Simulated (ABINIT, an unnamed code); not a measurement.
Planning a run of ABINIT 10.8.3 on Sr2GaSbO6 (Fm-3m). The input:

```
acell 3*1.0 Angstrom
rprim 
  -0.000000000000 3.988719000000 3.988719000000
  3.988719000000 0.000000000000 3.988719000000
  3.988719000000 3.988719000000 0.000000000000
ntypat 4
znucl 38 31 51 8
natom 10
typat 1 1 2 3 4 4 4 4 4 4
xred 
  0.250000000000 0.250000000000 0.250000000000
  0.750000000000 0.750000000000 0.750000000000
  0.000000000000 0.000000000000 0.000000000000
  0.500000000000 0.500000000000 0.500000000000
  0.749888000000 0.250112000000 0.749888000000
  0.250112000000 0.250112000000 0.749888000000
  0.749888000000 0.749888000000 0.250112000000
  0.749888000000 0.250112000000 0.250112000000
  0.250112000000 0.749888000000 0.250112000000
  0.250112000000 0.749888000000 0.749888000000
pp_dirpath "pseudos"
pseudos "Sr.upf, Ga.upf, Sb.upf, O.upf"
ecut 36
ngkpt 4 4 4
nshiftk 1
shiftk 0 0 0
kptopt 1
chksymbreak 0
nband 51
occopt 1
tolvrs 1e-10
nstep 60
prtwf 0
optforces 0
optstress 0
indata_prefix "in"
outdata_prefix "out"
tmpdata_prefix "tmp"
```

```sh
OMP_NUM_THREADS=1 mpirun -n 4 abinit run.abi > log
```

**Question.** How long will it take on 4 MPI ranks of Arm Neoverse N1, shared host, and how much memory?

It took 2.1 min; on shared hardware allow 64 s to 4.3 min. Peak host memory was 0.5 GiB.

[Paths, hosts, dates, memory and timing lines, banners, echoed tables and standing remarks are left out of the program output.]

[Logs are printed without paths, hosts, clocks, repeated set-up lines and the standing remarks that a program may print on its own settings, such as how far it seeks lower states.]

[Runs of the session that timed out or met a known fault of the program may be left out.]

[Hosts, paths, dates, database ids (printed as entryN), source tags and the programs' standing remarks are cut or masked in the printed files.]

[G0W0 gaps are taken among the corrected bands and points alone; a level outside them can change the order at an edge.]

[Where the unnamed code stands beside ABINIT at settings called matched, ABINIT's density can come from a denser mesh and the files from another edition; pairs whose starting gaps differed by over 0.03 eV were left out, so agreement reads better than it is.]
